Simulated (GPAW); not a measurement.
Sr2HN (R-3m), treated twice.

```xyz
4
Lattice="1.9067 1.1009 6.3023 -1.9067 1.1009 6.3023 0.0000 -2.2017 6.3023" Properties=species:S:1:pos:R:3 pbc="T T T"
Sr    0.0000    0.0000   14.3929
Sr    0.0000    0.0000    4.5139
H     0.0000    0.0000    0.0000
N     0.0000    0.0000    9.4534
```

The cell and positions are those that the Materials Project relaxed with its own functionals (PBE, PBE+U or r2SCAN), kept fixed.

The first (GPAW, G0W0 on LDA, PAW, 4×4×4 mesh, 124 bands, screening to 78 eV, Godby-Needs plasmon pole) moved the gap on the mesh from 1.71 eV to 2.42 eV.

**Question.** What gap does the second give (GPAW, G0W0 on LDA, PAW, 4×4×4 mesh, 124 bands, screening to 78 eV, full frequency, Hilbert transform)?

2.40 eV, that is −0.02 eV from the first. These two treatments agree here; that need not hold for other pole counts or grids.

These stock PAW sets were not made for GW.

In the G0W0 run levels were corrected at 2 k points alone, so a gap called «on the mesh» is the least over those, and an edge elsewhere would be missed.

Measured cost of this study's runs, whether or not they are used above (GPAW, LDA, Sr2HN, 4 atoms, cutoff 600 eV), all on 4 MPI ranks of Arm Neoverse V2, shared host:

| run | k-mesh | bands | screening cutoff | frequencies | wall time |
| --- | --- | --- | --- | --- | --- |
| SCF | 8×8×8 | – | – | – | 37 s |
| states at fixed density | 4×4×4 | 277 | – | – | 85 s |
| G0W0 | 4×4×4 | 124 | 78 eV | plasmon pole | 3 min |
| G0W0 | 4×4×4 | 124 | 78 eV | full frequency | 3.5 min |

Each time is that of one step. Some steps read the files of earlier runs, which need not all be listed here.

[Paths, hosts, dates, memory and timing lines, banners, echoed tables and standing remarks are left out of the program output.]

[Logs are printed without paths, hosts, clocks, repeated set-up lines and the standing remarks that a program may print on its own settings, such as how far it seeks lower states.]

[Runs of the session that timed out or met a known fault of the program may be left out.]

[Hosts, paths, dates, database ids (printed as entryN), source tags and the programs' standing remarks are cut or masked in the printed files.]
